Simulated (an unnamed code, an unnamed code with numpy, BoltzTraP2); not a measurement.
# Band extrema and thermoelectric coefficients of CdS (Hawleyite), part 2 of 2

Wanted: the gap, valleys, effective masses and constant-relaxation-time transport of CdS (Hawleyite).

unnamed code; DFT LDA, scalar-relativistic, plane waves, PAW.

So far, gap on the ground-state mesh (eV): step 2 (a first look on a coarse mesh) 0.862; step 3 (relaxing cell and atoms, k-mesh 8×8×8, smearing width 0.02 eV) 0.947. The relaxed cell has a = 5.757 Å (conventional setting).

## 6. Effective masses

The curvature is taken from levels at small steps around each extremum, in 13 directions and at two step lengths.

File input.yaml:

```yaml
crystal:
  lattice:
    - [0.0, 2.8782541367, 2.8782541367]
    - [2.8782541367, 0.0, 2.8782541367]
    - [2.8782541367, 2.8782541367, 0.0]
  atoms:
    - { symbol: Cd, position: [0.0, 0.0, 0.0] }
    - { symbol: S, position: [0.75, 0.75, 0.75] }
kpoints:
  mp_grid: { grid: [8, 8, 8] }
hamiltonian:
  xc: lda
scf:
  occupations: { method: gaussian, width: 0.01 }
  n_extra_bands: 8
output:
  eigenvalues: true
  eigenstates:
    kpoints:
      - [0.0, 0.0, 0.0]
      - [0.0, 0.003664707, 0.003664707]
      - [0.003664707, 0.0, 0.003664707]
      - [0.003664707, 0.003664707, 0.0]
      - [0.002591339, 0.002591339, 0.005182678]
      - [-0.002591339, 0.002591339, 0.0]
      - [0.002591339, 0.005182678, 0.002591339]
      - [-0.002591339, 0.0, 0.002591339]
      [... 98 more points cut here ...]
checkpoint:
  read: start.run
  write: ck
  compress: false
  write_wavefunctions: false
  write_every: 100000
```

Command:

```sh
$ dft run input.yaml --threads 2 --pin off --max-ram 5120MiB --backend cpu --events-out ev --progress --plain --runs-dir out
```

Numbers of over 12 decimals in the logs are rounded to 6 here.

The log of the run:

```text
[...]
Crystal: 2 atoms, lattice volume = 47.689 Å³
Basis set: ecut = 420 eV, 941 PW (Γ)
Bands: 21, of which v1, the nominal top of the filled ones, is band 13 counted from 1 (12 counted from 0)
Symmetry: 24 space group operations
[...]
k-points: 29 of 512 (time reversal used)
[...]
SCF iter   2: F=-8988.644742 eV  HF=-8988.644742 eV  |F-HF|=9.09e-12  |Δ(HF+E_count)|=   3.17e-9  Δρ=1.68e-7  dr2=1.54e-11  ethr=1.00e-12  ⟨swp⟩=4.6  Hψ=1915  notcnv=0
SCF 1 converged in 2 iterations: F = -8988.644742 eV  dr2 = 1.54e-11
[...]
SCF converged after 2 iterations
Free energy (F): -8988.644742 eV
[...]
Internal energy: -8988.644742 eV  (E = F + TS)
E sigma→0 (E₀):  -8988.644742 eV
Fermi energy:    7.678467 eV
[...]
--- Band table (eV; the first three rows and the last of 29) ---
  k-point 0: bands = [... 9 lower, -0.1728, 7.2049, 7.2049, 7.2049, 8.1519, 13.5281, 13.5281, 13.5281, ... 4 higher]
  k-point 1: bands = [... 9 lower, -0.1743, 6.0889, 7.0698, 7.0698, 9.0466, 13.2644, 13.7388, 13.7388, ... 4 higher]
  k-point 2: bands = [... 9 lower, -0.1687, 4.5343, 6.7670, 6.7670, 9.8264, 13.2970, 14.0624, 14.0624, ... 4 higher]
  k-point 28: bands = [... 9 lower, 0.5353, 3.0004, 4.6887, 4.8203, 12.4308, 12.6280, 14.2714, 14.9864, ... 4 higher]
```

It took 1.4 s on 2 threads of AMD EPYC 9B45 (Zen 5), shared host; peak memory 0.42 GiB.

This step gave:

- gap: 0.9469 eV
- least direct gap at the extrema: 0.9469 eV

Principal masses from central differences at 0.008 and 0.03 1/Å; none where several bands meet, where no mass tensor could be fitted or where the gap at the point is too small for a parabola. Band extrema:

| band | point | k1 | k2 | k3 | valleys in the zone | degeneracy | E - E_VBM (eV) | direct gap there (eV) | m1 (m_e) | m2 (m_e) | m3 (m_e) | DOS mass of one valley (m_e) | conductivity mass (m_e) | non-parabolicity (1/eV) |
| --- | --- | --- | --- | --- | --- | --- | --- | --- | --- | --- | --- | --- | --- | --- |
| conduction | Γ | 0 | 0 | 0 | 1 | 1 | 0.9469 | 0.9469 | 0.105 | 0.105 | 0.105 | 0.105 | 0.105 | 1 |
| valence | Γ | 0 | 0 | 0 | 1 | 3 | 0 | 0.9469 | - | - | - | - | - | - |

Cartesian directions of the cell. Directional masses, by row:

| band | point | branch from the edge | offset from the edge (eV) | m along 100 (m_e) | m along 010 (m_e) | m along 001 (m_e) | m along 110 (m_e) | m along 101 (m_e) | m along 011 (m_e) | m along 111 (m_e) |
| --- | --- | --- | --- | --- | --- | --- | --- | --- | --- | --- |
| conduction | Γ | 1 | 0 | 0.105 | 0.105 | 0.105 | 0.105 | 0.105 | 0.105 | 0.105 |
| valence | Γ | 1 | 0 | 0.708 | 0.708 | 0.708 | 3.1 | 3.1 | 3.1 | 1.46 |
| valence | Γ | 2 | 0 | 0.708 | 0.708 | 0.708 | 0.707 | 0.707 | 0.707 | 1.46 |
| valence | Γ | 3 | 0 | 0.11 | 0.11 | 0.11 | 0.0983 | 0.0983 | 0.0983 | 0.0949 |

The band alignment (eV, zero at the valence-band maximum):

|  | energy (eV) |
| --- | --- |
| conduction Γ | 0.95 |
| valence Γ | 0.00 |
| valence Γ | 0.00 |
| valence Γ | 0.00 |

The refined gap is 0.947 eV, within a few meV of the value on the ground-state mesh. The valence top is threefold here, which spin–orbit coupling would split.

## 7. Boltzmann transport at constant relaxation time

The bands are interpolated by star functions and summed on a fine mesh. With rigid bands and one relaxation time τ, the Seebeck coefficient is free of τ and the conductivities scale with it.

This step: DFT LDA, scalar-relativistic, plane waves, PAW (unnamed code with numpy post-processing).

This step gave:

| Quantity | Value |
| --- | --- |
| hole density-of-states mass at 300 K | 2.05 m_e, all valleys |
| electron density-of-states mass at 300 K | 0.112 m_e, all valleys; rough where light |
| gap used | 0.9469 eV |

Rigid bands, constant relaxation time; rows that the mesh does not resolve are left out; x, y and z agree. Transport, by row, the first 40 of 45 rows:

| T (K) | doping (cm^-3, + holes) | mu - E_VBM (eV) | S x (uV/K) | sigma/tau x (1/(Ω m s)) | kappa_e/tau x (W/(m K s)) | S² sigma/tau x (W/(m K² s)) | R_H, B along z (cm³/C) | Lorenz number (1e-8 V²/K²) | conductivity mass (m_e) | minority/majority carriers | mean S with tau ~ 1/DOS (uV/K) |
| --- | --- | --- | --- | --- | --- | --- | --- | --- | --- | --- | --- |
| 300 | -1.00e21 | 2.247 | -9.3 | 5.90e19 | 4.32e14 | 5.09e9 | -0.00575 | 2.44 | 0.477 | 1.30e-39 | 3 |
| 300 | -3.00e20 | 1.743 | -14.2 | 2.71e19 | 1.98e14 | 5.51e9 | -0.0204 | 2.43 | 0.312 | 1.30e-30 | 0.7 |
| 300 | -1.00e20 | 1.426 | -22.6 | 1.26e19 | 9.09e13 | 6.44e9 | -0.0621 | 2.41 | 0.224 | 8.20e-25 | -3 |
| 300 | -3.00e19 | 1.203 | -41.9 | 5.01e18 | 3.55e13 | 8.79e9 | -0.208 | 2.36 | 0.169 | 1.50e-20 | -15.3 |
| 300 | -1.00e19 | 1.08 | -74.8 | 1.99e18 | 1.33e13 | 1.11e10 | -0.627 | 2.23 | 0.142 | 5.20e-18 | -38.7 |
| 300 | -1.00e18 | 0.9574 | -216.9 | 2.30e17 | 1.33e12 | 1.08e10 | -6.3 | 1.92 | 0.123 | 6.10e-15 | -168.5 |
| 300 | -1.00e17 | 0.8898 | -406.9 | 2.35e16 | 1.30e11 | 3.89e9 | -63 | 1.85 | 0.12 | 8.30e-13 | -353.3 |
| 300 | 1.00e17 | 0.1707 | 795.3 | 3.63e15 | 1.97e10 | 2.30e9 | 72.8 | 1.81 | 0.776 | 8.60e-13 | 746.2 |
| 300 | 1.00e18 | 0.1111 | 597 | 3.63e16 | 1.97e11 | 1.29e10 | 7.28 | 1.81 | 0.776 | 8.60e-15 | 548 |
| 300 | 3.00e18 | 0.0824 | 502.5 | 1.09e17 | 5.92e11 | 2.75e10 | 2.42 | 1.81 | 0.776 | 9.40e-16 | 453.8 |
| 300 | 1.00e19 | 0.0505 | 399.3 | 3.64e17 | 1.98e12 | 5.80e10 | 0.724 | 1.81 | 0.775 | 8.20e-17 | 351.6 |
| 300 | 3.00e19 | 0.0199 | 306.1 | 1.10e18 | 5.99e12 | 1.03e11 | 0.239 | 1.82 | 0.772 | 8.40e-18 | 261.1 |
| 300 | 1.00e20 | -0.0189 | 207.2 | 3.68e18 | 2.06e13 | 1.58e11 | 0.0694 | 1.87 | 0.766 | 5.60e-19 | 168.8 |
| 300 | 3.00e20 | -0.0683 | 125.2 | 1.10e19 | 6.69e13 | 1.73e11 | 0.0221 | 2.02 | 0.766 | 2.80e-20 | 94.5 |
| 300 | 1.00e21 | -0.1647 | 62.3 | 3.52e19 | 2.41e14 | 1.37e11 | 0.00614 | 2.28 | 0.8 | 2.00e-22 | 39.7 |
| 600 | -3.00e20 | 1.737 | -28.6 | 2.69e19 | 3.90e14 | 2.20e10 | -0.0205 | 2.41 | 0.314 | 1.90e-15 | 0.4 |
| 600 | -1.00e20 | 1.417 | -45.5 | 1.24e19 | 1.75e14 | 2.56e10 | -0.0627 | 2.36 | 0.228 | 2.70e-12 | -6.8 |
| 600 | -3.00e19 | 1.19 | -81.8 | 4.83e18 | 6.41e13 | 3.23e10 | -0.211 | 2.21 | 0.175 | 7.50e-10 | -37.7 |
| 600 | -1.00e19 | 1.059 | -137.7 | 1.86e18 | 2.28e13 | 3.53e10 | -0.635 | 2.04 | 0.151 | 2.80e-8 | -86.9 |
| 600 | -3.00e18 | 0.964 | -221.6 | 6.02e17 | 6.92e12 | 2.96e10 | -2.12 | 1.92 | 0.14 | 5.90e-7 | -165.7 |
| 600 | -1.00e18 | 0.8966 | -309.6 | 2.06e17 | 2.30e12 | 1.97e10 | -6.37 | 1.87 | 0.137 | 6.50e-6 | -251.8 |
| 600 | -1.00e17 | 0.7726 | -504.4 | 2.08e16 | 2.36e11 | 5.30e9 | -63.6 | 1.89 | 0.135 | 7.10e-4 | -445.8 |
| 600 | 1.00e17 | 0.3979 | 871.9 | 3.62e15 | 7.52e10 | 2.75e9 | 64 | 3.46 | 0.779 | 7.20e-4 | 390.4 |
| 600 | 1.00e18 | 0.2788 | 681.8 | 3.60e16 | 3.91e11 | 1.67e10 | 6.61 | 1.81 | 0.782 | 7.20e-6 | 631 |
| 600 | 3.00e18 | 0.2219 | 587.3 | 1.08e17 | 1.16e12 | 3.73e10 | 2.2 | 1.8 | 0.783 | 8.00e-7 | 541.5 |
| 600 | 1.00e19 | 0.1591 | 483.8 | 3.60e17 | 3.88e12 | 8.43e10 | 0.66 | 1.8 | 0.783 | 7.10e-8 | 438.7 |
| 600 | 3.00e19 | 0.1007 | 389.7 | 1.08e18 | 1.17e13 | 1.64e11 | 0.219 | 1.81 | 0.783 | 7.70e-9 | 345.1 |
| 600 | 1.00e20 | 0.033 | 287.9 | 3.59e18 | 3.95e13 | 2.98e11 | 0.0652 | 1.83 | 0.784 | 6.20e-10 | 244.8 |
| 600 | 3.00e20 | -0.0391 | 199 | 1.07e19 | 1.23e14 | 4.24e11 | 0.0212 | 1.91 | 0.789 | 5.10e-11 | 158.6 |
| 600 | 1.00e21 | -0.1516 | 115.1 | 3.46e19 | 4.34e14 | 4.59e11 | 0.00601 | 2.09 | 0.814 | 1.70e-12 | 80 |
| 900 | -3.00e20 | 1.726 | -42.9 | 2.66e19 | 5.68e14 | 4.89e10 | -0.0207 | 2.38 | 0.318 | 3.00e-10 | -0.3 |
| 900 | -1.00e20 | 1.403 | -68.3 | 1.21e19 | 2.48e14 | 5.63e10 | -0.0635 | 2.29 | 0.234 | 5.80e-8 | -15.3 |
| 900 | -3.00e19 | 1.167 | -118.3 | 4.59e18 | 8.69e13 | 6.43e10 | -0.214 | 2.1 | 0.184 | 4.00e-6 | -61.3 |
| 900 | -1.00e19 | 1.023 | -186.5 | 1.72e18 | 3.05e13 | 5.99e10 | -0.644 | 1.97 | 0.164 | 7.80e-5 | -126 |
| 900 | -3.00e18 | 0.9052 | -277.8 | 5.46e17 | 9.52e12 | 4.22e10 | -2.15 | 1.94 | 0.155 | 0.0012 | -215.3 |
| 900 | -1.00e18 | 0.8132 | -364.8 | 1.88e17 | 3.95e12 | 2.50e10 | -6.35 | 2.34 | 0.152 | 0.011 | -304.4 |
| 900 | -1.00e17 | 0.6723 | -411.7 | 3.45e16 | 5.16e12 | 5.85e9 | -31.9 | 16.6 | - | 0.42 | -453.7 |
| 900 | 1.00e17 | 0.6043 | -135.4 | 1.94e16 | 8.51e12 | 3.56e8 | -39.3 | 48.7 | - | 0.42 | -521.6 |
| 900 | 1.00e18 | 0.4667 | 643.8 | 3.78e16 | 4.84e12 | 1.57e10 | 3.53 | 14.3 | 0.756 | 0.012 | -426.9 |
| 900 | 3.00e18 | 0.3822 | 628.8 | 1.06e17 | 3.24e12 | 4.19e10 | 1.97 | 3.4 | 0.798 | 0.0014 | 142.1 |

Mean of the diagonal. Table of Seebeck coefficient by p-type doping:

| p-type doping (cm^-3) | 300 K (μV/K) | 600 K (μV/K) | 900 K (μV/K) |
| --- | --- | --- | --- |
| 1.0e17 | 795 | 872 | -135 |
| 1.0e18 | 597 | 682 | 644 |
| 3.0e18 | 502 | 587 | 629 |
| 1.0e19 | 399 | 484 | 535 |
| 3.0e19 | 306 | 390 | 442 |
| 1.0e20 | 207 | 288 | 339 |
| 3.0e20 | 125 | 199 | 248 |
| 1.0e21 | 62.3 | 115 | 157 |

Density of states against energy, zero at the valence-band maximum; read off at these points:

| energy (eV) | density of states (states/eV/cell) |
| --- | --- |
| -1.50 | 1.98 |
| -1.40 | 2.04 |
| -1.30 | 2.02 |
| -1.20 | 2.04 |
| -1.10 | 1.96 |
| -1.00 | 2.00 |
| -0.90 | 1.99 |
| -0.84 | 2.06 |
| -0.80 | 1.73 |
| -0.70 | 1.28 |
| -0.60 | 1.08 |
| -0.50 | 0.929 |
| -0.40 | 0.768 |
| -0.30 | 0.612 |
| -0.20 | 0.492 |
| -0.10 | 0.328 |
| 0.00 | 0.025 |
| 0.10 | 0 |
| 0.20 | 0 |
| 0.30 | 0 |
| 0.40 | 0 |
| 0.50 | 0 |
| 0.60 | 0 |
| 0.70 | 0 |
| 0.80 | 0 |
| 0.90 | 0 |
| 1.00 | 0.003 |
| 1.10 | 0.007 |
| 1.20 | 0.0100 |
| 1.30 | 0.015 |
| 1.40 | 0.00900 |
| 1.50 | 0.031 |
| 1.60 | 0.031 |
| 1.70 | 0.0310 |
| 1.80 | 0.043 |
| 1.90 | 0.0500 |
| 2.00 | 0.063 |
| 2.10 | 0.062 |
| 2.20 | 0.094 |
| 2.30 | 0.0970 |
| 2.40 | 0.108 |

The hot, lightly doped rows show conduction by both carriers. Its onset is set by the gap, which a semilocal level does not get right.

Settings: bands on 20×20×20 points, 1607 star functions (5 a point), sums on 120×120×120; no shift of the gap.

The thermal density-of-states mass of electrons, 0.11 mₑ, agrees with 0.10 mₑ from the curvature and the valley count.

## 8. BoltzTraP2

BoltzTraP2 reads the same dense bands, as an independent check.

This step: DFT LDA, scalar-relativistic, plane waves, PAW; rigid bands, constant relaxation time (BoltzTraP2 26.3.1).

Command:

```sh
$ btp2 -vv -n 2 interpolate -m 5 -e -0.1 -E 0.1 boltztrap.boltztrap
$ btp2 -vv -n 2 integrate interpolation.bt2 250:800:250
```

The log of the run:

```text
[... loader messages cut ...]
INFO    │ successfully loaded a VASP calculation
INFO    │ Fermi energy: 0.282178
INFO    │ Number of independent second-order linear response tensors: 1
INFO    │ Nvalence (before BANDANA) = 26.0
INFO    │ BANDANA output
INFO    │ 10 0.089687 0.264777 True
INFO    │ 11 0.160919 0.264777 True
INFO    │ 12 0.177143 0.264777 True
INFO    │ 13 0.299576 0.456822 True
INFO    │ Nvalence (after BANDANA chops off low and high lying bands) = 6.0
INFO    │ there are 256 irreducible k points in the input
INFO    │ 1280 irreducible k points have been requested
INFO    │ 48 unique rotations
INFO    │ 61440 total k points in the sphere
INFO    │ 1522 irreducible k points have been generated
INFO    │ the interpolation took 0.442 s
INFO    │ about to save the results to <dir>
INFO    │ saving the results took 0.0605 s
INFO    │ successfully loaded a BT2 calculation
INFO    │ Fermi energy: 0.282178
INFO    │ sucessfully loaded interpolation.bt2
INFO    │ rebuilding the bands took 0.398 s
INFO    │ computing the DOS took 0.154 s
INFO    │ smoothing the DOS took 0.000432 s
INFO    │ Temperatures: [250. 500. 750.]
INFO    │ Fermi level from DFT: 0.282178
INFO    │ Refined Fermi level: 0.282314
INFO    │ Intrinsic chemical potential for each T: [0.28231393 0.28231393 0.28231393]
INFO    │ Chemical potentials: [0.11177028 0.11216598 0.11256167 0.11295736 0.11335306 0.11374875
INFO    │  ...
INFO    │ computing the FD moments took 0.154 s
INFO    │ trace output file: interpolation.trace
INFO    │ conductivity/seebeck output file: interpolation.condtens
INFO    │ Hall coefficient output file: interpolation.halltens
INFO    │ JSON output file: interpolation.btj
```

The job ended after 3.6 s (2 threads; peak memory 0.62 GiB).

Resolved: 1.6 or more steps of the interpolation mesh to the thermal or Fermi wavevector, and some 400 points in the thermal shell; interpolated between the rows of .condtens and .halltens to the stated doping; x, y and z agree. Transport, by row:

| T (K) | doping (cm^-3, + holes) | mu - E_VBM (eV) | S x (uV/K) | sigma/tau x (1/(Ω m s)) | kappa_e/tau x (W/(m K s)) | R_H xyz, B along z (cm³/C) | resolved by the mesh |
| --- | --- | --- | --- | --- | --- | --- | --- |
| 250 | -1.00e21 | 2.246 | -6.5 | 5.68e19 | 3.83e14 | -0.00595 | yes |
| 250 | -3.00e20 | 1.744 | -11.1 | 2.87e19 | 1.58e14 | -0.0195 | no |
| 250 | -1.00e20 | 1.432 | -44.6 | 1.20e19 | 7.91e13 | -0.064 | no |
| 250 | -3.00e19 | 1.203 | -17.6 | 5.13e18 | 2.88e13 | -0.206 | no |
| 250 | -1.00e19 | 1.081 | -47.1 | 2.29e18 | 8.92e12 | -0.551 | no |
| 250 | -1.00e18 | 0.9667 | -187.5 | 2.60e17 | 1.07e12 | -5.67 | no |
| 250 | 1.00e18 | 0.0864 | 577.7 | 3.54e16 | 1.56e11 | 7.23 | yes |
| 250 | 1.00e19 | 0.0356 | 379.8 | 3.55e17 | 1.58e12 | 0.725 | yes |
| 250 | 3.00e19 | 0.0094 | 286.3 | 1.08e18 | 4.82e12 | 0.243 | yes |
| 250 | 1.00e20 | -0.0249 | 186.1 | 3.66e18 | 1.72e13 | 0.0732 | no |
| 250 | 3.00e20 | -0.0714 | 109 | 1.09e19 | 5.84e13 | 0.0217 | no |
| 250 | 1.00e21 | -0.1661 | 50 | 3.54e19 | 2.06e14 | 0.00621 | yes |
| 500 | -1.00e21 | 2.243 | -14.5 | 5.91e19 | 7.24e14 | -0.00574 | yes |
| 500 | -3.00e20 | 1.74 | -24.1 | 2.72e19 | 3.21e14 | -0.0203 | yes |
| 500 | -1.00e20 | 1.423 | -41.6 | 1.24e19 | 1.50e14 | -0.0623 | no |
| 500 | -3.00e19 | 1.196 | -67 | 4.84e18 | 5.51e13 | -0.212 | no |
| 500 | -1.00e19 | 1.067 | -114.3 | 1.92e18 | 1.97e13 | -0.631 | no |
| 500 | -1.00e18 | 0.921 | -283.7 | 2.18e17 | 1.97e12 | -6.19 | no |
| 500 | 1.00e18 | 0.2201 | 659.6 | 3.60e16 | 3.22e11 | 6.75 | yes |
| 500 | 1.00e19 | 0.1201 | 461.5 | 3.60e17 | 3.24e12 | 0.674 | yes |
| 500 | 3.00e19 | 0.071 | 367.5 | 1.08e18 | 9.78e12 | 0.224 | yes |
| 500 | 1.00e20 | 0.0131 | 266.1 | 3.60e18 | 3.33e13 | 0.0664 | yes |
| 500 | 3.00e20 | -0.0511 | 178.9 | 1.08e19 | 1.04e14 | 0.0214 | yes |
| 500 | 1.00e21 | -0.1573 | 98.9 | 3.49e19 | 3.73e14 | 0.00601 | yes |
| 750 | -1.00e21 | 2.237 | -22.8 | 5.89e19 | 1.07e15 | -0.00575 | yes |
| 750 | -3.00e20 | 1.732 | -35.5 | 2.67e19 | 4.81e14 | -0.0206 | yes |
| 750 | -1.00e20 | 1.412 | -58.2 | 1.23e19 | 2.14e14 | -0.0626 | yes |
| 750 | -3.00e19 | 1.181 | -100.6 | 4.67e18 | 7.68e13 | -0.214 | no |
| 750 | -1.00e19 | 1.043 | -161.6 | 1.79e18 | 2.69e13 | -0.642 | no |
| 750 | -1.00e18 | 0.8576 | -340.3 | 1.97e17 | 2.73e12 | -6.35 | no |
| 750 | 1.00e18 | 0.3711 | 705.2 | 3.56e16 | 7.26e11 | 6.23 | yes |
| 750 | 1.00e19 | 0.2217 | 512.6 | 3.54e17 | 4.84e12 | 0.638 | yes |
| 750 | 3.00e19 | 0.1493 | 418.4 | 1.06e18 | 1.45e13 | 0.212 | yes |
| 750 | 1.00e20 | 0.0666 | 316.2 | 3.53e18 | 4.88e13 | 0.0632 | yes |
| 750 | 3.00e20 | -0.0181 | 226 | 1.05e19 | 1.50e14 | 0.0207 | yes |
| 750 | 1.00e21 | -0.1412 | 137.4 | 3.43e19 | 5.25e14 | 0.0059 | yes |

## 9. Another input tried, k-mesh 8×8×8

In this try the input is made faulty on purpose, to show what that does.

An input tried on the way.

This step: DFT LDA, scalar-relativistic, plane waves, PAW (unnamed code).

input.yaml, the sections that differ from step 6:

```yaml
scf:
  occupations: { method: fixed }
output:
  forces: true
  stress: true
  eigenvalues: true
  boltztrap: { nscf_kmesh: { kspacing: 0.1 } }
# crystal, kpoints, hamiltonian: as in step 6
# checkpoint: removed
```

Command:

```sh
$ dft run input.yaml --threads 2 --pin off --max-ram 5120MiB --backend cpu --events-out ev --progress --plain --runs-dir out
```

The log of the run:

```text
Error: YAML parse error: error: line 19 column 28: expected sequence start
  --> <input>:19:28
   |
17 |   stress: true
18 |   eigenvalues: true
19 |   boltztrap: { nscf_kmesh: { kspacing: 0.1 } }
   |                            ^ expected sequence start
```

The job ended after 0.01 s (2 threads; peak memory 0.034 GiB).

The program refused the input before any cycle.

The program's message: “Error: YAML parse error: error: line 19 column 28: expected sequence start
  --> <input>:19:28
   |
17 |   stress: true
18 |   eigenvalues: true
19 |   boltztrap: { nscf_kmesh: { kspacing: 0.1 } } …”

The fault put into the input: a spacing typed where the band mesh wants three integers.

## 10. A request that does not fit

In this try the input is made faulty on purpose, to show what that does.

Edit input.yaml of step 9 so:

```diff
@@ -18,2 +18,4 @@
   eigenvalues: true
-  boltztrap: { nscf_kmesh: { kspacing: 0.1 } }
+phonons:
+  electrical_resistivity: { temperatures: [300] }
+  qmesh: [2, 2, 2]
```

The log of the run:

```text
Error: phonons.electrical_resistivity with scf.occupations: <method: fixed | width below 1e-15 eV> — under fixed occupations no state is partly filled, and the resistivity is of the states about the Fermi level of a metal; use a smeared scf.occupations method, or remove phonons.electrical_resistivity
```

Run time: 0.01 s. Hardware: 2 threads; peak memory 0.048 GiB.

The program refused the input before any cycle.

The program's message: “Error: phonons.electrical_resistivity with scf.occupations: <method: fixed | width below 1e-15 eV> — under fixed occupations no state is partly filled, and the resistivity is of the states about the F …”

The fault put into the input: a metal's resistivity asked of a crystal with a gap.

## 11. Summary of results

* gap: 0.947 eV, direct
* valence-band maximum: Γ
* conduction-band minimum: Γ
* electron masses (mₑ): 0.105, 0.105, 0.105
* hole masses along [100], from the top branch down (mₑ): 0.708, 0.708, 0.11
* hole masses along [111], from the top branch down (mₑ): 1.46, 1.46, 0.0949
* Seebeck coefficient at 300 K, n-type 1e19 cm⁻³ (x, y, z): -75, -75, -75 µV/K
* Seebeck coefficient at 300 K, p-type 1e19 cm⁻³ (x, y, z): 399, 399, 399 µV/K

In words: CdS (Hawleyite) has a direct gap of 0.95 eV at this level, from Γ to Γ, with conductivity masses of 0.10 mₑ (from the curvature) for electrons and 0.78 mₑ (thermal average) for holes. The conduction valley is nearly isotropic. The valence top is 3-fold degenerate, so holes have several branches whose masses depend on direction. Spin–orbit coupling, left out here, would split a branch off, which lowers the hole density of states and the p-type Seebeck coefficient. At 1e20 cm⁻³ and 300 K the power factor over τ is larger for holes, by a factor of 25; equal relaxation times are assumed, which favours heavy bands. At low doping and high temperature, carriers excited across this gap cut the Seebeck coefficient and raise the Lorenz number. In a two-band k·p picture mₑ/m* = 1 + E_P/E_g, which gives a Kane energy of 8 eV: the mass scales with the gap, so a level that opens the gap makes the electrons heavier. Between 1e17 and 1e18 cm⁻³ the Seebeck coefficient of holes falls by 198 µV/K, the (k/e) ln 10 = 198 µV/K a decade of a non-degenerate gas. Semilocal functionals usually give gaps that are too small, and light masses that are too light along with them. Spin–orbit coupling is left out, which can shift and split bands of the heavier elements.

[Launcher and loader lines and one remark on files are left out of these logs.]

[Logs are printed without paths, hosts, clocks, repeated set-up lines and the standing remarks that a program may print on its own settings, such as how far it seeks lower states.]

[Hosts, paths, dates, database ids (printed as entryN), source tags and the programs' standing remarks are cut or masked in the printed files.]
